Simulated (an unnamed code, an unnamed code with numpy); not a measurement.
**Electron–phonon renormalisation of the gap of GaP**

Aim: by how much do lattice vibrations shift the gap of GaP at 0 K and on heating?

Method: DFT LDA, scalar-relativistic, plane waves, PAW, in the unnamed code.

**Measured values to reproduce.**

“Phosphorous dimerization in GaP at high pressure” (2017, arxiv:1709.06667) reports for GaP, zinc blende, by single-crystal XRD in diamond anvil cell (single-crystal wafer fragment in neon medium): bulk modulus (zero-pressure bulk modulus, 3rd-order Birch-Murnaghan fit with K' …) 87.5 ± 0.6 GPa [Equation-of-state fit to 14 points with K' fixed at the literature value 4.5].

For GaP, zinc blende (literature value (Ref. 21), 300 K), “Temperature dependence of the optical phonon reflection band in GaP” (2021, arxiv:2105.06662) quotes earlier work: Raman mode (TO at Gamma) 367.3 cm⁻¹; infrared mode (TO at Gamma) 366.3 ± 0.3 cm⁻¹.

Most raw output is cut from this account.

### Step 1. The structure

It takes space group F-43m (No. 216, cubic). The conventional cell has a = 5.451 Å, b = 5.451 Å, c = 5.451 Å, α = 90.00°, β = 90.00°, γ = 90.00°. Ga has 4 P at 2.36 Å nearest. Nearest to P lie 4 Ga at 2.36 Å. Farther neighbours are not listed.

### Step 2. Run at the given cell

The cell keeps its given size, so that the results do not carry the functional's error in volume. Symmetry or small forces leave the ions in place.

input.yaml reads:

```yaml
crystal:
  lattice:
    - [0.0, 2.72525, 2.72525]
    - [2.72525, 0.0, 2.72525]
    - [2.72525, 2.72525, 0.0]
  atoms:
    - { symbol: Ga, position: [0.0, 0.0, 0.0] }
    - { symbol: P, position: [0.75, 0.75, 0.75] }
kpoints:
  mp_grid: { grid: [8, 8, 8] }
hamiltonian:
  xc: lda
scf:
  occupations: { method: gaussian, width: 0.02 }
output:
  forces: true
  stress: true
  eigenvalues: true
  populations: true
```

Launch:

```bash
$ dft run input.yaml --threads 4 --pin off --max-ram 16384MiB --backend cpu --events-out ev --progress --plain --runs-dir out
```

Wall time 0.64 s (4 threads of Arm Neoverse V2, shared host); peak memory 0.31 GiB.

Numbers from this step:

```
free energy                         : -4433.7540 eV
pressure                            : -2.749 GPa
energy per atom                     : -2216.8770 eV
volume per atom                     : 20.24 Å³/atom
VBM k                               : 0, 0, 0
CBM k                               : 0, 0.375, 0.375
gap on the ground-state mesh        : 1.491 eV
direct gap on the ground-state mesh : 1.609 eV
```

At this level the gap is 1.49 eV on the k-mesh of the self-consistent run, which can miss the band edges.

### Step 3. Curvature at the band edges

The curvature is taken from levels at small steps around each extremum, in 13 directions and at two step lengths.

input.yaml, the sections that differ from step 2:

```yaml
scf:
  occupations: { method: gaussian, width: 0.01 }
  n_extra_bands: 8
output:
  eigenvalues: true
  eigenstates:
    kpoints:
      - [0.0, 0.426608487, 0.426608487]
      - [0.0, 0.430078383, 0.430078383]
      - [0.003469896, 0.426608487, 0.430078383]
      - [0.003469896, 0.430078383, 0.426608487]
      - [0.002453587, 0.429062074, 0.431515661]
      - [-0.002453587, 0.429062074, 0.426608487]
      - [0.002453587, 0.431515661, 0.429062074]
      - [-0.002453587, 0.426608487, 0.429062074]
      [... 204 more points cut here ...]
checkpoint:
  read: start.run
  write: ck
  compress: false
  write_wavefunctions: false
  write_every: 100000
# crystal, kpoints, hamiltonian: as in step 2
```

The job ended after 2.6 s (4 threads; peak memory 0.32 GiB).

Numbers from this step:

```
gap                             : 1.438 eV
least direct gap at the extrema : 1.609 eV
```

Principal masses from central differences at 0.008 and 0.03 1/Å; none where several bands meet, where no mass tensor could be fitted or where the gap at the point is too small for a parabola. Band extrema:

| band | point | k1 | k2 | k3 | valleys in the zone | degeneracy | E - E_VBM (eV) | direct gap there (eV) | m1 (m_e) | m2 (m_e) | m3 (m_e) | DOS mass of one valley (m_e) | conductivity mass (m_e) | non-parabolicity (1/eV) |
| --- | --- | --- | --- | --- | --- | --- | --- | --- | --- | --- | --- | --- | --- | --- |
| conduction | Γ-X 0.85 | 0 | 0.4266 | 0.4266 | 6 | 1 | 1.438 | 4.056 | 0.224 | 0.224 | 1.06 | 0.376 | 0.304 | - |
| conduction | L | 0 | 0 | -0.5 | 4 | 1 | 1.5 | 2.63 | 0.129 | 0.129 | 1.8 | 0.31 | 0.186 | - |
| conduction | Γ | 0 | 0 | 0 | 1 | 1 | 1.609 | 1.609 | 0.103 | 0.103 | 0.103 | 0.103 | 0.103 | 0.088 |
| valence | Γ | 0 | 0 | 0 | 1 | 3 | 0 | 1.609 | - | - | - | - | - | - |

Cartesian directions of the cell. Directional masses, by row:

| band | point | branch from the edge | offset from the edge (eV) | m along 100 (m_e) | m along 010 (m_e) | m along 001 (m_e) | m along 110 (m_e) | m along 101 (m_e) | m along 011 (m_e) | m along 111 (m_e) |
| --- | --- | --- | --- | --- | --- | --- | --- | --- | --- | --- |
| conduction | Γ-X 0.85 | 1 | 0 | 1.06 | 0.224 | 0.224 | 0.369 | 0.369 | 0.224 | 0.304 |
| conduction | L | 1 | 0 | 0.186 | 0.186 | 0.186 | 0.338 | 0.129 | 0.129 | 0.144 |
| conduction | Γ | 1 | 0 | 0.103 | 0.103 | 0.103 | 0.103 | 0.103 | 0.103 | 0.104 |
| valence | Γ | 1 | 0 | 0.316 | 0.316 | 0.316 | 2.38 | 2.38 | 2.38 | 0.848 |
| valence | Γ | 2 | 0 | 0.316 | 0.316 | 0.316 | 0.328 | 0.328 | 0.328 | 0.848 |
| valence | Γ | 3 | 0 | 0.0933 | 0.0933 | 0.0933 | 0.0752 | 0.0752 | 0.0752 | 0.0716 |

The band alignment (eV, zero at the valence-band maximum):

|  | energy (eV) |
| --- | --- |
| conduction Γ-X 0.85 | 1.44 |
| conduction L | 1.50 |
| conduction Γ | 1.61 |
| valence Γ | 0.00 |
| valence Γ | 0.00 |
| valence Γ | 0.00 |

The refined gap is 1.438 eV, 52 meV under the value on the ground-state mesh, which misses an extremum. The valence top is threefold here, which spin–orbit coupling would split.

### Step 4. Linear response at Γ

The response to fields and displacements at Γ gives ε∞, the Born charges and the optical modes.

input.yaml, the sections that differ from step 3:

```yaml
scf:
  occupations: { method: fixed }
output:
  eigenvalues: true
phonons:
  method: dfpt
  dielectric: true
  rigid_motions: translations
# crystal, kpoints, hamiltonian: as in step 3
# checkpoint: removed
```

Wall time 12 s (4 threads); peak memory 0.52 GiB.

Numbers from this step:

```
CBM k         : 0.375, 0, 0.375
Γ frequencies : 0, 0, 0, 350.5, 350.5, 350.5 cm⁻¹ (negative: imaginary), no LO-TO term
point group   : -43m
```

ε∞:

```
10.92  0.00  0.00
 0.00 10.92  0.00
 0.00  0.00 10.92
```

ε₀ (ions relaxed, fixed cell):

```
12.95  0.00  0.00
 0.00 12.95  0.00
 0.00  0.00 12.95
```

Born charge (rows field, columns displacement) (e), principal values of the symmetric part by kind of site:

| atom | atoms with these values | low | middle | high | mean |
| --- | --- | --- | --- | --- | --- |
| Ga1 | 1 | 2.10 | 2.10 | 2.10 | 2.10 |
| P2 | 1 | -2.10 | -2.10 | -2.10 | -2.10 |

In full for Ga1:

```
2.10 0.00 0.00
0.00 2.10 0.00
0.00 0.00 2.10
```

Transverse modes. Infrared lines, with heights relative to the strongest:

| position (cm⁻¹) | label | IR intensity ((D/A)^2/amu), degenerate modes summed, relative |
| --- | --- | --- |
| 350 | T2 | 100 |

No LO-TO term; unit eigenvectors of the mass-weighted matrix. The modes at Γ (shares of kinetic energy by element, %):

| mode | frequency (cm⁻¹) | symmetry | Ga % | P % |
| --- | --- | --- | --- | --- |
| 1 | 0.0 | T2 | 69 | 31 |
| 2 | 0.0 | T2 | 69 | 31 |
| 3 | 0.0 | T2 | 69 | 31 |
| 4 | 350.5 | T2 | 31 | 69 |
| 5 | 350.5 | T2 | 31 | 69 |
| 6 | 350.5 | T2 | 31 | 69 |

Displacements in mode 5 (350.5 cm⁻¹), the largest set to 1:
```
Ga1  0.00  0.00 -0.44
P2   0.00  0.00  1.00
```

The ions raise the dielectric constant from 10.9 to 13.0, as means over the axes. At Γ itself the modes leave out the LO-TO term; with it the longitudinal polar modes lie above their transverse partners. The program warns that the force constants are not converged on this k-mesh, which bears on the modes and on the static constant.

### Step 5. Reference at rest, 2 atoms

The undisplaced cell with the same mesh and settings, so that errors cancel in the differences.

input.yaml, the sections that differ from step 4:

```yaml
scf:
  occupations: { method: gaussian, width: 0.01 }
  n_extra_bands: 8
output:
  eigenvalues: true
  eigenstates:
    kpoints:
      - [0.0, 0.0, 0.0]
      - [0.0, 0.426608487, 0.426608487]
      - [0.426608487, 0.0, 0.426608487]
      - [0.426608487, 0.426608487, 0.0]
checkpoint:
  read: start.run
  write: ck
  compress: false
  write_wavefunctions: false
  write_every: 100000
# crystal, kpoints, hamiltonian: as in step 4
# phonons: removed
```

Run time: 0.67 s. Hardware: 4 threads; peak memory 0.3 GiB.

This step gave:

| Property | Result |
| --- | --- |
| CBM k | 0, 0.375, 0.375 |

From the run's Fermi level; bands 1 to 9 are filled. Levels at the listed points:

| k1 | k2 | k3 | band 7 (eV) | band 8 (eV) | band 9 (eV) | band 10 (eV) | band 11 (eV) | band 12 (eV) |
| --- | --- | --- | --- | --- | --- | --- | --- | --- |
| 0 | 0 | 0 | -0.7452 | -0.7452 | -0.7452 | 0.8635 | 3.041 | 3.041 |
| 0 | 0.4266 | 0.4266 | -7.14 | -3.363 | -3.363 | 0.6929 | 1.233 | 8.94 |
| 0.4266 | 0 | 0.4266 | -7.14 | -3.363 | -3.363 | 0.6929 | 1.233 | 8.94 |
| 0.4266 | 0.4266 | 0 | -7.14 | -3.363 | -3.363 | 0.6929 | 1.233 | 8.94 |

### Step 6. Frozen phonon, amplitude 0.21931 amu½ Å

The atoms are displaced along one zone-centre mode by its zero-point amplitude, in both senses: the odd part gives the linear coupling, the even part the shift of the gap.

input.yaml, the sections that differ from step 5:

```yaml
crystal:
  lattice:
    - [0.0, 2.72525, 2.72525]
    - [2.72525, 0.0, 2.72525]
    - [2.72525, 2.72525, 0.0]
  atoms:
    - { symbol: Ga, position: [-0.0026724889, 0.0026724889, -0.0026724889] }
    - { symbol: P, position: [0.7560159279, 0.7439840721, 0.7560159279] }
scf:
  occupations: { method: gaussian, width: 0.01 }
  n_extra_bands: 8
  convergence: { dr2_threshold: 1.0e-10 }
# kpoints, hamiltonian, output: as in step 5
# checkpoint: removed
```

It took 1.8 s on 4 threads; peak memory 0.37 GiB; 6.6 s of CPU time.

This step gave:

| Property | Result |
| --- | --- |
| free energy | -4433.7432 eV |
| energy per atom | -2216.8716 eV |
| CBM k | -0.5, 0, -0.5 |
| gap on the ground-state mesh | 1.294 eV |
| direct gap on the ground-state mesh | 1.468 eV |

From the run's Fermi level; bands 1 to 9 are filled. Levels at the listed points:

| k1 | k2 | k3 | band 7 (eV) | band 8 (eV) | band 9 (eV) | band 10 (eV) | band 11 (eV) | band 12 (eV) |
| --- | --- | --- | --- | --- | --- | --- | --- | --- |
| 0 | 0 | 0 | -0.9383 | -0.7819 | -0.6469 | 0.8216 | 2.923 | 2.994 |
| 0 | 0.4266 | 0.4266 | -7.188 | -3.401 | -3.4 | 0.6478 | 1.188 | 8.894 |
| 0.4266 | 0 | 0.4266 | -7.175 | -3.473 | -3.341 | 0.6233 | 1.218 | 8.855 |
| 0.4266 | 0.4266 | 0 | -7.188 | -3.401 | -3.4 | 0.6478 | 1.188 | 8.894 |

### Step 7. Frozen phonon, amplitude -0.21931 amu½ Å

input.yaml, the sections that differ from step 6:

```yaml
crystal:
  lattice:
    - [0.0, 2.72525, 2.72525]
    - [2.72525, 0.0, 2.72525]
    - [2.72525, 2.72525, 0.0]
  atoms:
    - { symbol: Ga, position: [0.0026724889, -0.0026724889, 0.0026724889] }
    - { symbol: P, position: [0.7439840721, 0.7560159279, 0.7439840721] }
# kpoints, hamiltonian, scf, output: as in step 6
```

Wall time 1.8 s (4 threads); peak memory 0.37 GiB.

### Step 8. Shifts by mode

The pairs of runs are combined mode by mode.

This step: DFT LDA, scalar-relativistic, plane waves, PAW (unnamed code with numpy post-processing).

This step gave:

```yaml
zero_point_shift_from_zone_centre_modes: -28.2 meV
```

D: r.m.s. linear shift or splitting per unit displacement, normalised to the mass of the cell; one member of each degenerate set. Frozen modes, by row:

| mode | symmetry | frequency (cm⁻¹) | degeneracy | \|D\| at the valence edge (eV/Å) | \|D\| at the conduction edge (eV/Å) | gap shift at the zero-point amplitude, one mode (meV) | frequency from the energy (cm⁻¹) |
| --- | --- | --- | --- | --- | --- | --- | --- |
| 4 | T2 | 350.5 | 3 | 5.443 | 0 | -9.41 | 350.3 |

Zone-centre optical modes alone, quadratic order. Table of gap shift by temperature:

| temperature (K) | gap shift (meV) |
| --- | --- |
| 0 | -28.2 |
| 100 | -28.6 |
| 200 | -33.2 |
| 300 | -41.2 |
| 400 | -50.6 |
| 600 | -71.1 |
| 800 | -92.6 |

### Step 9. Phonons, k-mesh 8×8×8, q mesh 2×2×2

This step: DFT LDA, scalar-relativistic, plane waves, PAW (unnamed code).

input.yaml reads:

```yaml
crystal:
  lattice:
    - [0.0, 2.72525, 2.72525]
    - [2.72525, 0.0, 2.72525]
    - [2.72525, 2.72525, 0.0]
  atoms:
    - { symbol: Ga, position: [0.0, 0.0, 0.0] }
    - { symbol: P, position: [0.75, 0.75, 0.75] }
kpoints:
  mp_grid: { grid: [8, 8, 8] }
hamiltonian:
  xc: lda
scf:
  occupations: { method: fixed }
output:
  eigenvalues: true
phonons:
  method: dfpt
  qmesh: [2, 2, 2]
  temperatures: { t_max: 1000, t_step: 50 }
  qpath:
    path:
      - [[0.0, 0.0, 0.0], [-0.5, -0.5, 0.0], [-0.375, -0.375, 0.25]]
      - [[-0.375, 0.0, 0.375], [0.0, 0.0, 0.0], [0.0, 0.0, 0.5], [-0.5, -0.25, 0.25], [-0.5, -0.5, 0.0]]
    npoints: 10
```

Wall time 18 s (4 threads); peak memory 0.59 GiB.

This step gave:

```yaml
free_energy: -4433.7540 eV
energy_per_atom: -2216.8770 eV
cbm_k: 0, 0.375, 0.375
eps_static_absent: rigid_motions_undeclared
lowest_on_path: 0 cm⁻¹
zero_point_energy: 0.08986 eV/cell
unstable_on_mesh: no
share_imaginary: 0
highest_frequency: 381.4 cm⁻¹
mean_frequency: 241.6 cm⁻¹
phonon_gap: 241.7, 333 cm⁻¹, widest gap in the spectrum
debye_temperature_moment2: 498 K, from the second moment of the spectrum
log_mean_frequency: 206.2 cm⁻¹
gap_on_the_ground_state_mesh: 1.491 eV
direct_gap_on_the_ground_state_mesh: 1.609 eV
```

LO-TO term included. The phonon branches at the labelled points (cm⁻¹):

| point | branch 1 | branch 2 | branch 3 | branch 4 | branch 5 | branch 6 |
| --- | --- | --- | --- | --- | --- | --- |
| Γ | 0 | 0 | 0 | 350 | 350 | 382 |
| halfway | 75 | 75 | 161 | 348 | 348 | 373 |
| X | 105 | 105 | 243 | 345 | 345 | 353 |
| halfway | 103 | 122 | 237 | 341 | 345 | 355 |
| U | 100 | 152 | 221 | 336 | 345 | 359 |
| jump to K | 100 | 152 | 221 | 336 | 345 | 359 |
| halfway | 65 | 104 | 161 | 348 | 350 | 367 |
| Γ | 0 | 0 | 0 | 350 | 350 | 382 |
| halfway | 58 | 58 | 151 | 349 | 349 | 373 |
| L | 82 | 82 | 226 | 347 | 347 | 355 |
| halfway | 95 | 136 | 215 | 339 | 346 | 358 |
| W | 122 | 152 | 213 | 333 | 348 | 358 |
| halfway | 113 | 126 | 231 | 338 | 346 | 356 |
| X | 105 | 105 | 243 | 345 | 345 | 353 |

Tetrahedra on 20 20 20, mean over bins of 5 cm⁻¹. Phonon density of states against wavenumber; read off at these points:

| wavenumber (cm⁻¹) | phonon density of states (1/cm⁻¹/cell) |
| --- | --- |
| 2 | 1.0e-5 |
| 12 | 2.1e-4 |
| 22 | 8.2e-4 |
| 32 | 0.00188 |
| 42 | 0.00345 |
| 52 | 0.00573 |
| 62 | 0.0092 |
| 72 | 0.0149 |
| 82 | 0.0301 |
| 92 | 0.0333 |
| 102 | 0.0347 |
| 108 | 0.0263 |
| 118 | 0.0167 |
| 128 | 0.0138 |
| 138 | 0.0143 |
| 148 | 0.0156 |
| 158 | 0.00971 |
| 168 | 0.0038 |
| 178 | 0.005 |
| 188 | 0.00686 |
| 198 | 0.0105 |
| 208 | 0.0214 |
| 212 | 0.0396 |
| 218 | 0.0239 |
| 228 | 0.00629 |
| 238 | 0.00267 |
| 248 | 0 |
| 258 | 0 |
| 268 | 0 |
| 278 | 0 |
| 292 | 0 |
| 302 | 0 |
| 312 | 0 |
| 322 | 0 |
| 332 | 0.00816 |
| 342 | 0.0617 |
| 348 | 0.281 |
| 352 | 0.00633 |
| 358 | 0.122 |
| 362 | 0.0313 |
| 372 | 0.0141 |
| 382 | 0.00165 |

On this path the spectrum ends at 382 cm⁻¹ (at Γ). No branch goes imaginary on this path.

### Step 10. Reference at rest, 16 atoms

System of this step: GaP. The structure is cubic, space group F-43m (No. 216). Conventional cell: a = 5.451 Å, b = 5.451 Å, c = 5.451 Å, α = 90.00°, β = 90.00°, γ = 90.00°. Nearest to Ga lie 4 P at 2.36 Å. Nearest to P lie 4 Ga at 2.36 Å. Farther neighbours are not listed.

input.yaml reads:

```yaml
crystal:
  lattice:
    - [0.0, 5.4505, 5.4505]
    - [5.4505, 0.0, 5.4505]
    - [5.4505, 5.4505, 0.0]
  atoms:
    - { symbol: Ga, position: [0.0, 0.0, 0.0] }
    - { symbol: Ga, position: [0.5, 0.0, 0.0] }
    - { symbol: Ga, position: [0.0, 0.5, 0.0] }
    - { symbol: Ga, position: [0.5, 0.5, 0.0] }
    - { symbol: Ga, position: [0.0, 0.0, 0.5] }
    - { symbol: Ga, position: [0.5, 0.0, 0.5] }
    - { symbol: Ga, position: [0.0, 0.5, 0.5] }
    - { symbol: Ga, position: [0.5, 0.5, 0.5] }
    - { symbol: P, position: [0.375, 0.375, 0.375] }
    - { symbol: P, position: [0.875, 0.375, 0.375] }
    - { symbol: P, position: [0.375, 0.875, 0.375] }
    - { symbol: P, position: [0.875, 0.875, 0.375] }
    - { symbol: P, position: [0.375, 0.375, 0.875] }
    - { symbol: P, position: [0.875, 0.375, 0.875] }
    - { symbol: P, position: [0.375, 0.875, 0.875] }
    - { symbol: P, position: [0.875, 0.875, 0.875] }
kpoints:
  mp_grid: { grid: [3, 3, 3] }
hamiltonian:
  xc: lda
scf:
  occupations: { method: gaussian, width: 0.01 }
  n_extra_bands: 8
output:
  stress: true
  eigenvalues: true
  eigenstates:
    kpoints:
      - [0.0, 0.0, 0.0]
      - [0.0, 0.853216974, 0.853216974]
      - [0.853216974, 0.0, 0.853216974]
      - [0.853216974, 0.853216974, 0.0]
```

Wall time 5.8 s (4 threads); peak memory 0.88 GiB; 21 s of CPU time.

From the run's Fermi level; bands 1 to 72 are filled. Levels at the listed points:

| k1 | k2 | k3 | band 70 (eV) | band 71 (eV) | band 72 (eV) | band 73 (eV) | band 74 (eV) | band 75 (eV) |
| --- | --- | --- | --- | --- | --- | --- | --- | --- |
| 0 | 0 | 0 | -0.7456 | -0.7456 | -0.7456 | 0.7456 | 0.7456 | 0.7456 |
| 0 | 0.8532 | 0.8532 | -1.504 | -1.011 | -1.011 | 0.6871 | 1.173 | 1.173 |
| 0.8532 | 0 | 0.8532 | -1.504 | -1.011 | -1.011 | 0.6871 | 1.173 | 1.173 |
| 0.8532 | 0.8532 | 0 | -1.504 | -1.011 | -1.011 | 0.6871 | 1.173 | 1.173 |

The run ends at a pressure of -2.73 GPa.

### Step 11. Thermal line, sign 1

All modes are displaced at once by their r.m.s. amplitudes at 0 K with random signs.

input.yaml, the sections that differ from step 10:

```yaml
crystal:
  lattice:
    - [0.0, 5.4505, 5.4505]
    - [5.4505, 0.0, 5.4505]
    - [5.4505, 5.4505, 0.0]
  atoms:
    - { symbol: Ga, position: [-0.0045037447, 0.0057272245, 0.0002152097] }
    - { symbol: Ga, position: [0.5062036986, -0.004892122, 0.0015606498] }
    - { symbol: Ga, position: [0.0012633879, 0.5052385966, 0.003277485] }
    - { symbol: Ga, position: [0.4933009711, 0.5083531645, -0.0053636534] }
    - { symbol: Ga, position: [0.0047962451, -0.0037047978, 0.4974296233] }
    - { symbol: Ga, position: [0.4898572234, 0.0038862641, 0.5062086457] }
    - { symbol: Ga, position: [-0.0001379785, 0.4985337998, 0.4895438545] }
    - { symbol: Ga, position: [0.5005116834, 0.4956743076, 0.5040876432] }
    - { symbol: P, position: [0.3720608036, 0.3766350738, 0.3783322437] }
    - { symbol: P, position: [0.8682694066, 0.3649283904, 0.3770984704] }
    - { symbol: P, position: [0.3797587341, 0.8628436936, 0.3803723183] }
    - { symbol: P, position: [0.8622505373, 0.8748362081, 0.3838141442] }
    - { symbol: P, position: [0.3900527399, 0.3596796881, 0.8778880164] }
    - { symbol: P, position: [0.8876303883, 0.3819649403, 0.8650201392] }
    - { symbol: P, position: [0.3655547458, 0.8800424303, 0.8747833137] }
    - { symbol: P, position: [0.8940258072, 0.879223473, 0.8695357184] }
# kpoints, hamiltonian, scf, output: as in step 10
```

Run time: 17 s. Hardware: 4 threads; peak memory 0.92 GiB; 66 s of CPU time.

Numbers from this step:

* free energy: -35469.5674 eV
* pressure: -2.563 GPa
* energy per atom: -2216.8480 eV

From the run's Fermi level; bands 1 to 72 are filled. Levels at the listed points:

| k1 | k2 | k3 | band 70 (eV) | band 71 (eV) | band 72 (eV) | band 73 (eV) | band 74 (eV) | band 75 (eV) |
| --- | --- | --- | --- | --- | --- | --- | --- | --- |
| 0 | 0 | 0 | -0.8124 | -0.723 | -0.6121 | 0.6121 | 0.6546 | 0.7067 |
| 0 | 0.8532 | 0.8532 | -1.464 | -0.9988 | -0.9157 | 0.6732 | 1.025 | 1.087 |
| 0.8532 | 0 | 0.8532 | -1.449 | -1.057 | -0.8978 | 0.6895 | 1.023 | 1.103 |
| 0.8532 | 0.8532 | 0 | -1.469 | -0.9845 | -0.944 | 0.6757 | 1.042 | 1.106 |

The run ends at a pressure of -2.56 GPa.

[end of part 1 of 2]

[Launcher and loader lines and one remark on files are left out of these logs.]

[Logs are printed without paths, hosts, clocks, repeated set-up lines and the standing remarks that a program may print on its own settings, such as how far it seeks lower states.]

[Hosts, paths, dates, database ids (printed as entryN), source tags and the programs' standing remarks are cut or masked in the printed files.]
